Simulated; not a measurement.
# Which settings matter for the resistivity of CaSn (Cmcm)

Aim: find which meshes, smearing and cutoff the coupling and resistivity of CaSn (Cmcm) need. The first relaxation steps of the session are not shown, so no cell shown is the starting entry, unless a step says so.

Program: an electronic-structure code. Level of theory: DFT PBEsol, scalar-relativistic, plane waves, PAW. Results are calculated unless marked as measured.

## (1) The cell after earlier relaxation steps

The structure is orthorhombic, space group Cmcm (No. 63). Conventional cell: a = 4.740 Å, b = 11.442 Å, c = 4.328 Å, α = 90.00°, β = 90.00°, γ = 90.00°. Nearest to Ca lie 7 Sn at 3.21 to 3.45 Å. Sn has 2 Sn at 2.91 Å and 7 Ca at 3.21 to 3.45 Å nearest. Farther neighbours are not listed.

## (2) Tight relaxation

Residual forces and stress shift phonon frequencies, so the cell is relaxed again, with tight thresholds and the mesh and smearing of this input. Earlier relaxation steps are not shown.

Input file input.yaml:

```yaml
crystal:
  lattice:
    - [2.3702431065, -5.7211693144, 0.0]
    - [2.3702431065, 5.7211693144, 0.0]
    - [0.0, 0.0, 4.327733101]
  atoms:
    - { symbol: Ca, position: [0.1341539986, 0.8658460014, 0.25] }
    - { symbol: Ca, position: [0.8658460014, 0.1341539986, 0.75] }
    - { symbol: Sn, position: [0.4148272765, 0.5851727235, 0.25] }
    - { symbol: Sn, position: [0.5851727235, 0.4148272765, 0.75] }
kpoints:
  mp_grid: { grid: [6, 6, 6] }
hamiltonian:
  xc: pbesol
scf:
  occupations: { method: methfessel_paxton, width: 0.2 }
output:
  forces: true
  stress: true
  eigenvalues: true
relax:
  adjacent_minimum: "off"
  f_tol: 0.001
  max_steps: 60
  cell: { stress_tol: 0.01 }
```

Launch:

```sh
$ dft run input.yaml --threads 8 --pin off --max-ram 16384MiB --backend cpu --events-out ev --progress --plain --runs-dir out
```

Numbers of over 12 decimals in the logs are rounded to 6 here.

Log:

```text
[the first part of the log is left out]
  E_aug_tail   = -0.000012  (compensation charges beyond the density's cutoff)
  E_ewald      = -3819.549432
  E_core_change = 0.807268  (= ΣΔE_core)
  E_smearing   = -0.001574  (= −TS)
  E_closure    = -0.000000  (closes the sum)
  Σ components = -15489.796985   (vs F -15489.796985, Δ=0.00e0)
--- Forces (eV/Å), atoms counted from 1 ---
  atom   1  Ca     0.00000000     0.00012480     0.00000000
  atom   2  Ca     0.00000000    -0.00012480     0.00000000
  atom   3  Sn     0.00000000    -0.00013390     0.00000000
  atom   4  Sn     0.00000000     0.00013390     0.00000000
  max |Σ_I F_I| component: 0.00e0 eV/Å
--- Stress (GPa, compression-positive) ---
       -0.002798       0.000000       0.000000
        0.000000      -0.001706       0.000000
        0.000000       0.000000      -0.000219
  P = ⅓ Tr σ = -0.0016 GPa (-0.016 kbar)
--- Band table (eV; the first three rows and the last of 52) ---
  k-point 0: bands = ["-32.5547", "-32.5422", "-13.7400", "-13.6848", "-13.6692", "-13.6447", "-13.6273", "-13.5951", "-12.6618", "-12.5587", "-12.4543", "-12.4494", "-12.4102", "-12.3548", "-12.3540", "-12.3258", "-12.2929", "-12.2661", "-0.8477", "3.0317", "6.1012", "7.1965", "7.5615", "8.7948", "9.3558", "9.5606", "10.8188", "11.5885", "11.6495"]
  k-point 1: bands = ["-32.5536", "-32.5427", "-13.7327", "-13.6882", "-13.6744", "-13.6539", "-13.6309", "-13.6068", "-12.6479", "-12.5406", "-12.4590", "-12.4450", "-12.4159", "-12.3648", "-12.3437", "-12.3282", "-12.2919", "-12.2727", "-0.6173", "2.9472", "6.2829", "6.3159", "7.2507", "8.9706", "9.4721", "9.8884", "10.3957", "10.4938", "11.7196"]
  k-point 2: bands = ["-32.5507", "-32.5444", "-13.7140", "-13.6940", "-13.6856", "-13.6721", "-13.6412", "-13.6311", "-12.6074", "-12.4950", "-12.4932", "-12.4279", "-12.4207", "-12.3941", "-12.3308", "-12.3305", "-12.2900", "-12.2835", "0.0570", "2.2866", "5.7125", "6.6647", "7.4301", "8.3130", "8.3432", "9.2230", "10.5495", "11.2567", "11.9743"]
  k-point 51: bands = ["-32.5472", "-32.5472", "-13.7193", "-13.7193", "-13.6916", "-13.6916", "-13.6233", "-13.6233", "-12.5497", "-12.5497", "-12.4346", "-12.4346", "-12.4261", "-12.4261", "-12.3264", "-12.3264", "-12.2894", "-12.2894", "1.3226", "1.3226", "5.0915", "5.0915", "7.9792", "7.9792", "9.6200", "9.6200", "11.2396", "11.2396", "11.6068"]
--- Relaxed structure (4 steps of the walk, 4 accepted, 1 SCFs on fresh bases) ---
  F+E_penalty+E_count = -15489.79698550 eV   max|allowed force component| = 1.339e-4 eV/Å   (the final SCF, on the basis selected at the relaxed cell)
  cell:  # Å, volume = 117.3824 Å³
    - [2.363729, -5.721421, 0.0]
    - [2.363729, 5.721421, 0.0]
    - [0.0, 0.0, 4.339816]
  atoms:
    - { symbol: Ca, position: [0.134452, 0.865548, 0.250000] }
    - { symbol: Ca, position: [0.865548, 0.134452, 0.750000] }
    - { symbol: Sn, position: [0.415083, 0.584917, 0.250000] }
    - { symbol: Sn, position: [0.584917, 0.415083, 0.750000] }
```

Wall time 12 s (8 threads of Arm Neoverse N1, shared host); peak memory 0.6 GiB.

The steps of the relaxation:

```csv
step,energy less that of the first step (eV),largest force component (eV/Å),pressure (GPa),volume (Å³)
1,0.0000,0.0105,0.01,117.37
2,-0.0003,0.0062,0.00,117.39
3,-0.0003,0.0034,-0.01,117.39
4,-0.0003,0.0001,0.00,117.38
5,-0.0003,0.0001,0.00,117.38
```

The log counts 1 steps on a newly chosen plane-wave basis, not all of them marked here; energy and pressure can jump at such steps.

```csv
"conventional cell, symmetrised",before,after,change
a (Å),4.740,4.727,-0.3 %
b (Å),11.442,11.443,+0.0 %
c (Å),4.328,4.340,+0.3 %
volume (Å³/atom),29.34,29.35,+0.0 %
```

Final coordinates:

```cif
data_structure
_symmetry_space_group_name_H-M 'P 1'
_symmetry_Int_Tables_number 1
_cell_length_a 6.1905
_cell_length_b 6.1905
_cell_length_c 4.3398
_cell_angle_alpha 90.000
_cell_angle_beta 90.000
_cell_angle_gamma 135.105
_cell_volume 117.38
loop_
_atom_site_label
_atom_site_type_symbol
_atom_site_fract_x
_atom_site_fract_y
_atom_site_fract_z
_atom_site_occupancy
Ca1 Ca 0.13445 0.86555 0.25000 1
Ca2 Ca 0.86555 0.13445 0.75000 1
Sn3 Sn 0.41508 0.58492 0.25000 1
Sn4 Sn 0.58492 0.41508 0.75000 1
```

This step gave:

| Item | Value |
| --- | --- |
| pressure | -0.001574 GPa |
| volume per atom | 29.35 Å³ |
| metallic on mesh | yes |
| gap on the k-mesh | 0 eV |

The largest force is now 1.3e-4 eV/Å and the largest stress component 0.0028 GPa, small enough for phonons.

## (3) Coupling and resistivity: k mesh 6×6×6

The k mesh carries the ground state and the response; it alone departs from the middle rung (q 2×2×2, k 4×4×4, scattering 8×8×8, Methfessel–Paxton 0.2 eV or Gaussian 0.15 eV for a magnet, default cutoff).

Input file input.yaml:

```yaml
crystal:
  lattice:
    - [2.3637293832, -5.7214213418, 0.0]
    - [2.3637293832, 5.7214213418, 0.0]
    - [0.0, 0.0, 4.3398163943]
  atoms:
    - { symbol: Ca, position: [0.1344524373, 0.8655475627, 0.25] }
    - { symbol: Ca, position: [0.8655475627, 0.1344524373, 0.75] }
    - { symbol: Sn, position: [0.4150826163, 0.5849173837, 0.25] }
    - { symbol: Sn, position: [0.5849173837, 0.4150826163, 0.75] }
kpoints:
  mp_grid: { grid: [6, 6, 6] }
hamiltonian:
  xc: pbesol
scf:
  occupations: { method: methfessel_paxton, width: 0.2 }
output:
  eigenvalues: true
phonons:
  method: dfpt
  qmesh: [2, 2, 2]
  temperatures: { t_max: 1000, t_step: 50 }
  qpath:
    path:
      - [[0.0, 0.0, 0.0], [-0.5, 0.5, 0.0], [-0.29267049, 0.70732951, 0.0]]
      - [[0.29267049, 0.29267049, 0.0], [0.0, 0.0, 0.0], [0.0, 0.0, 0.5], [0.29267049, 0.29267049, 0.5]]
      - [[-0.29267049, 0.70732951, 0.5], [-0.5, 0.5, 0.5], [-0.5, 0.5, 0.0]]
      - [[0.0, 0.0, 0.0], [0.0, 0.5, 0.0], [0.0, 0.5, 0.5], [0.0, 0.0, 0.5], [-0.5, 0.5, 0.5]]
    npoints: 10
  electrical_resistivity:
    mesh: [8, 8, 8]
    temperatures: [20.0, 50.0, 80.0, 100.0, 150.0, 200.0, 273.0, 300.0, 400.0, 500.0, 600.0, 800.0]
  superconductivity: { mesh: [8, 8, 8], eliashberg_equations: false }
  electron_occupations: "off"
```

Log:

```text
Warning: phonons: the dynamical matrix that this run interpolates holds no multipole term above the dipole-dipole one, and a site of this crystal is no centre of inversion, so its interpolated transverse optical and acoustic branches and sound speeds can stay off near Gamma, and the density of states and the thermodynamics with them. What a run solves at a wave vector of phonons.qpoints, Gamma apart, where the deck admits one, is free of this, and under fd what a larger phonons.supercell samples
[...]
Crystal: 4 atoms, lattice volume = 117.382 Å³
Basis set: ecut = 420 eV, 2283 PW (Γ), exchange–correlation on 90×90×60 points (8 copies of the dense FFT grid, shifted against one another)
Bands: 29, of which v1, the nominal top of the filled ones, is band 24 counted from 1 (23 counted from 0)
Symmetry: 8 space group operations
k-points: 52 of 216
[...]
SCF iter   1: F=—  HF=-15489.800163 eV  |F-HF|=—  |Δ(HF+E_count)|=         —  Δρ=3.04e-3  dr2=1.01e-2  ethr=1.77e-3  ⟨swp⟩=9.3  Hψ=8005  notcnv=0
[...]
SCF iter  10: F=-15489.796985 eV  HF=-15489.796985 eV  |F-HF|=0.00e0  |Δ(HF+E_count)|=  7.28e-12  S|Δr|=    0.00e0  Δρ=6.42e-8  dr2=5.46e-12  ethr=1.00e-12  ⟨swp⟩=8.0  Hψ=7784  notcnv=0
SCF 1 converged in 10 iterations: F = -15489.796985 eV  dr2 = 5.46e-12
[...]
iter 1 solved again at ethr=7.19e-8 eV; its pass at ethr=3.10e-3 eV (dr2=3.45e-5 eV) is discarded
SCF iter   1: F=—  HF=-15489.796986 eV  |F-HF|=—  |Δ(HF+E_count)|=         —  Δρ=2.17e-7  dr2=9.51e-11  ethr=7.19e-8  ⟨swp⟩=4.4  Hψ=13085  notcnv=0
eigensolver tolerance schedule: the retry pair's looser diagonalisation over-reported the residual by 362709.78 of it (diagonalisation noise at an unbounded share of the residual, at the tolerance the schedule requests for it); recorded, not acted on — ethr = c·dr2/N_el stays at c = 1.0e-1
[...]
SCF iter   2: F=—  HF=-15489.796985 eV  |F-HF|=—  |Δ(HF+E_count)|=   2.15e-7  S|Δr|=    0.00e0  Δρ=9.89e-8  dr2=1.70e-11  ethr=1.00e-12  ⟨swp⟩=3.7  Hψ=3988  notcnv=0
SCF iter   3: F=-15489.796985 eV  HF=-15489.796985 eV  |F-HF|=0.00e0  |Δ(HF+E_count)|=  1.09e-11  S|Δr|=    0.00e0  Δρ=6.78e-8  dr2=8.43e-12  ethr=1.00e-12  ⟨swp⟩=5.0  Hψ=3966  notcnv=0
SCF 2 converged in 3 iterations: F = -15489.796985 eV  dr2 = 8.43e-12
phonons: the bands overlap, so this run is a metal and interpolates without the dipole-dipole term. If the crystal is really an insulator or semiconductor, its LO-TO splitting is missing
NSCF: frozen V_eff on 52 k-points
[...]
DFPT response loops at q = (0, 0, 0) (fractional): preconditioner auto → Kerker (q_TF=auto, 2.351 Å⁻¹) (partly filled bands, converged f_vac=0.000); β = 1.00, the filter's whole step (`scf.mixing.beta` (0.50) is not read by the response loops under this deck's `scf.mixing.preconditioner`; to damp them name `kerker` or `kerker_dos`, under which they read `scf.mixing.beta`, and type it under 1.00, their step now; both keys bind the ground state too); Broyden in place of MSR1
[...]
SCF iter   1: F=—  HF=-15489.800163 eV  |F-HF|=—  |Δ(HF+E_count)|=         —  Δρ=3.04e-3  dr2=1.01e-2  ethr=1.77e-3  ⟨swp⟩=9.3  Hψ=8005  notcnv=0
[...]
SCF iter  10: F=-15489.796985 eV  HF=-15489.796985 eV  |F-HF|=0.00e0  |Δ(HF+E_count)|=  7.28e-12  S|Δr|=    0.00e0  Δρ=6.41e-8  dr2=5.42e-12  ethr=1.00e-12  ⟨swp⟩=3.3  Hψ=3304  notcnv=0
SCF 3 converged in 10 iterations: F = -15489.796985 eV  dr2 = 5.42e-12
[...]
SCF converged after 10 iterations
Stability not checked: this state was not tested for a lower state beside it, because cold or Methfessel-Paxton smearing, or corrected tetrahedra, fill the levels in a way that the test cannot read (fill_not_monotonic; see scf.lower_state_search)
Free energy (F): -15489.796985 eV
[...]
Internal energy: -15489.795412 eV  (E = F + TS)
E sigma→0 (E₀):  -15489.796592 eV
Entropy (-TS):   -0.001574 eV (-0.393 meV/atom)
Fermi energy:    8.634607 eV
[...]
--- Band table (eV; the first three rows and the last of 52) ---
  k-point 0: bands = [... 20 lower, 6.1012, 7.1965, 7.5615, 8.7948, 9.3558, 9.5606, 10.8188, 11.5885, ... 1 higher]
  k-point 1: bands = [... 20 lower, 6.2829, 6.3159, 7.2507, 8.9706, 9.4721, 9.8884, 10.3957, 10.4938, ... 1 higher]
  k-point 2: bands = [... 20 lower, 5.7125, 6.6647, 7.4301, 8.3130, 8.3432, 9.2230, 10.5495, 11.2567, ... 1 higher]
  k-point 51: bands = [... 20 lower, 5.0915, 5.0915, 7.9792, 7.9792, 9.6200, 9.6200, 11.2396, 11.2396, ... 1 higher]
--- Phonons (Γ-DFPT): 6 representative perturbations + reference (Σ response iterations 24) ---
  ASR residual: 5.968e-5 → 0.000e0 eV/Å²; symmetrization residual: 2.539e-7 eV/Å²
  ASR residual per site (eV/Å²): 8.25e-6 8.25e-6 5.97e-5 5.97e-5
  Γ frequencies (cm⁻¹): 0.00 0.00 0.00 52.23 121.94 134.20 145.04 146.82 171.01 174.50 179.03 179.63
--- Phonons (arbitrary-q DFPT): 6 irreducible q on the 2×2×2 mesh ---
  q = [0.0000, 0.0000, 0.0000] (star 1, of the zone-centre solve; hermiticity 8.17e-8, symmetrization 3.99e-13): -0.00 -0.00 0.00 52.23 121.94 134.20 145.04 146.82 171.01 174.50 179.03 179.63
  q = [0.0000, 0.0000, -0.5000] (star 1, 6 solved perturbations on 52 of 216 k-point pairs; hermiticity 2.24e-7, symmetrization 1.61e-13): 72.89 72.89 80.44 80.44 118.01 118.01 149.74 149.74 155.60 155.60 170.65 170.65
[...]
sum rule: each row above includes the acoustic sum rule's correction from the zone centre's row sums; it moved no ω² by more than (0.37 cm⁻¹)²
  mesh force constants: q→R imaginary residual 7.43e-18; ASR residual 5.968e-5 → 0.000e0 eV/Å²; symmetrization residual 5.329e-15 eV/Å²
  interpolated dispersion: 114 rows × 12 modes
  density of states and harmonic sums: on the 14×14×14 q-mesh, interpolated from the force constants of a 2×2×2 supercell (no non-analytic term)
  largest difference from the sums on the solved wave vectors: F 9.59e-2 eV, S 1.28e-4 and C_V 3.22e-5 eV/K
  zero-point energy: 0.091402 eV/cell   skipped modes (ω ≤ 0): 3   left out of the sums: 9.11e-5 of the cell's modes: C_V's classical limit lies that fraction below 3 k_B per atom; for a crystal, a wire or a layer, F and S can be off by more, and a phonons.interpolated_qmesh denser along its periods is the remedy for the sampling
--- Electrical resistivity: potentials and phonons of a 2×2×2 supercell ---
  scattering by harmonic phonons alone, with no dipole-dipole term; scattering by other electrons, impurities, surfaces and spin disorder is left out, and so is spin–orbit coupling
  the resistivity is that of a variational response, whose dependence on the energy is improved iteratively
  at the Fermi level of each mesh (of a tensor a third of its trace):
           mesh   spin    states/(eV spin)  plasma energy (eV)         λ      λ_tr    ħω_log (meV)
          8×8×8                     1.0771              3.1091    0.3449    0.3380          11.438
          4×4×4                     8.2099              2.8260    3.4358    3.4078          20.434
  resistivity on the deck's mesh, µΩ·cm:
     T (K)       trace/3  mesh converged            xx            yy            zz    lowest order   relaxation time
     20.00     2.6908e-1              no     2.3057e-1     3.9561e-1     1.8106e-1       3.9412e-1         2.9478e-1
     50.00      3.5654e0              no      3.2212e0      5.1432e0      2.3319e0        4.0242e0          3.5893e0
     80.00      8.6032e0              no      7.6424e0      1.2391e1      5.7761e0        9.1134e0          8.5378e0
    100.00      1.2121e1              no      1.0690e1      1.7454e1      8.2178e0        1.2613e1          1.1997e1
    150.00      2.0651e1              no      1.8050e1      2.9731e1      1.4172e1        2.1176e1          2.0400e1
    200.00      2.8733e1              no      2.4995e1      4.1364e1      1.9840e1        2.9430e1          2.8367e1
    273.00      3.9850e1              no      3.4455e1      5.7417e1      2.7676e1        4.1067e1          3.9317e1
    300.00      4.3790e1              no      3.7771e1      6.3135e1      3.0463e1        4.5283e1          4.3193e1
    400.00      5.7783e1              no      4.9362e1      8.3600e1      4.0386e1        6.0631e1          5.6938e1
    500.00      7.1099e1              no      6.0106e1      1.0334e2      4.9851e1        7.5723e1          6.9986e1
    600.00      8.4021e1              no      7.0300e1      1.2272e2      5.9042e1        9.0684e1          8.2624e1
    800.00      1.0925e2              no      8.9685e1      1.6108e2      7.6979e1        1.2048e2          1.0723e2
  mean free path at 20 K (of a tensor a third of its trace): 1448 nm by what each carries, 1069 by the Fermi surface alone
  Hall coefficient in a weak field at 20 K (a third of the trace): -8.050e-11 m³/C (how far it moves between the two finest meshes is not known); by each state's relaxation time: -2.421e-11 m³/C; by a constant relaxation time: -4.582e-11 m³/C
[...]
the resistivity times a path that all electrons share, by the Fermi surface of the deck's mesh alone (a third of the trace): 2.792e-15 Ω·m²
  not converged in the mesh (λ; λ_tr; the resistivity at 20 K by 93.44 %; the resistivity at 50 K by 142.22 %; the resistivity at 80 K by 140.62 %; the resistivity at 100 K by 135.57 %; the resistivity at 150 K by 128.61 %; the resistivity at 200 K by 119.52 %; the resistivity at 273 K by 111.84 %; the resistivity at 300 K by 109.31 %; the resistivity at 400 K by 103.55 %; the resistivity at 500 K by 100.58 %; the re [...]
  vibrations of 8 cells: unjudged by the run; compare a larger repeat
  the changes of the potential over all sites missed a rigid shift's by 0.00 % (the site terms' by 0.10 %)
  between the force constants' wavevectors the phonons are obtained by Fourier interpolation alone: phonons.electron_occupations is off
--- Superconductivity: potentials and phonons of a 2×2×2 supercell ---
  pairing by harmonic phonons, in the closed forms alone; spin fluctuations are left out, and so is spin–orbit coupling
           mesh         λ    ħω_log (meV)  μ* declared at (meV)
          8×8×8    0.3449          11.438               14.160
          4×4×4    3.4358          20.434               21.319
  λ by the species' shares of the modes' patterns: Ca 0.1293, Sn 0.2156
  transition temperature on the deck's mesh (K), isotropic and anisotropic, restricted to the Fermi surface (FSR) and over the full bandwidth (FBW), and the last with the density of states resolved in a narrower window:
        μ*   McMillan   Allen–Dynes      iso. FSR      iso. FBW    aniso. FSR    aniso. FBW  narrow window
      0.08      0.391         0.397             -             -             -             -              -
      0.10      0.212         0.215             -             -             -             -              -
      0.12      0.099         0.100             -             -             -             -              -
      0.13      0.063         0.063             -             -             -             -              -
      0.14      0.037         0.038             -             -             -             -              -
      0.16      0.010         0.010             -             -             -             -              -
      0.20      0.000         0.000             -             -             -             -              -
  not judged without the Eliashberg equations: between neighbouring meshes, the two finest first, λ moves by 896.21 %
  vibrations of 8 cells: unjudged by the run; compare a larger repeat
[...]
```

It took 5.3 min on 8 threads; peak memory 1.4 GiB.

Numbers from this step:

```
zero point energy                                                              : 0.09140 eV/cell
share of imaginary modes in the plain interpolation between solved wavevectors : 0
highest frequency, solved or plainly interpolated                              : 183.8 cm⁻¹
Debye temperature (second moment)                                              : 243 K
resistivity at 300 K                                                           : 43.79 μΩ cm, mean of the axes
coupling constant λ                                                            : 0.3449
density of states at the Fermi level                                           : 1.077 states/eV a spin and cell
log mean phonon energy ħω_log                                                  : 11.44 meV
transport coupling constant λ_tr                                               : 0.3371, 0.3393, 0.3377 (xx, yy, zz)
Drude plasma energy                                                            : 3.18, 2.491, 3.561 eV (xx, yy, zz)
resistivity times mean free path                                               : 27.18, 36.63, 19.95 × 10⁻¹⁶ Ω m² (xx, yy, zz)
second-moment phonon energy ħω₂                                                : 14.16 meV
```

Solved on the 2×2×2 mesh alone; all other wavevectors are interpolated. The phonon branches at the labelled points (cm⁻¹):

```csv
point,branch 1,branch 2,branch 3,branch 4,branch 9,branch 10,branch 11,branch 12
Γ,0,0,0,52,171,174,179,180
halfway,24,26,53,57,165,170,178,181
Y,33,37,63,77,158,162,176,184
halfway,52,57,66,77,159,162,171,178
C0,58,73,84,86,156,162,162,168
jump to Σ0,58,73,84,86,156,162,162,168
halfway,33,56,66,75,168,168,168,173
Γ,0,0,0,52,171,174,179,180
halfway,38,50,65,69,165,166,174,177
Z,73,73,80,80,156,156,171,171
halfway,72,72,74,74,157,157,178,178
A0,64,64,72,72,168,168,180,180
jump to E0,64,64,72,72,168,168,180,180
halfway,63,63,77,77,170,170,176,176
T,64,64,79,79,158,158,179,179
halfway,53,63,67,75,156,169,175,179
Y,33,37,63,77,158,162,176,184
jump to Γ,0,0,0,52,171,174,179,180
halfway,34,50,60,71,165,170,171,175
S,51,75,86,90,150,151,166,171
halfway,61,69,78,80,159,164,172,179
R,65,65,72,72,168,168,180,180
halfway,70,70,76,76,162,162,176,176
Z,73,73,80,80,156,156,171,171
halfway,68,68,80,80,157,157,176,176
T,64,64,79,79,158,158,179,179
```

(Continued in part 2 of 7.)

[Logs are printed without paths, hosts, clocks, repeated set-up lines and the standing remarks that a program may print on its own settings, such as how far it seeks lower states.]

[Hosts, paths, dates, database ids (printed as entryN), source tags and the programs' standing remarks are cut or masked in the printed files.]
